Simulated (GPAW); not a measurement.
An input for GPAW 26.7.0 (InF3 (R-3c)):

```python
import json
import numpy as np
from gpaw.mpi import world
from gpaw import GPAW

calc = GPAW('gs.gpw').fixed_density(kpts={'size': (4, 4, 4), 'gamma': True},
    nbands=170,
    convergence={'bands': 146},
    txt='nscf.txt')
calc.write('full.gpw', mode='all')
res = {}
kpts = calc.get_ibz_k_points()
res['kpts'] = kpts
res['eigenvalues'] = [calc.get_eigenvalues(kpt=k) for k in range(len(kpts))]
res['n_electrons'] = calc.get_number_of_electrons()

if world.rank == 0:
    with open('result.json', 'w') as f:
        json.dump(res, f, default=lambda x: x.tolist())
```

```sh
mpirun -n 8 gpaw python run.py
```

The stored states that it reads are on a 4×4×4 mesh. Symmetry: R-3c, No. 167, trigonal system. Conventional cell: a = 5.204 Å, b = 5.204 Å, c = 14.723 Å, α = 90.00°, β = 90.00°, γ = 120.00°. Nearest to In lie 6 F at 2.08 Å. F has 2 In at 2.08 Å nearest. Farther neighbours and most contacts between anions are not listed.

Q: Estimate wall time and host memory on 8 MPI ranks of Intel Xeon Platinum 8259CL at 2.50GHz (Skylake/Cascade Lake), shared host.

It took 72 s; on shared hardware allow 36 s to 2.4 min. Peak host memory was 2.4 GiB.

[Paths, hosts, dates, memory and timing lines, banners, echoed tables and standing remarks are left out of the program output.]

[Logs are printed without paths, hosts, clocks, repeated set-up lines and the standing remarks that a program may print on its own settings, such as how far it seeks lower states.]

[Runs of the session that timed out or met a known fault of the program may be left out.]

[Hosts, paths, dates, database ids (printed as entryN), source tags and the programs' standing remarks are cut or masked in the printed files.]
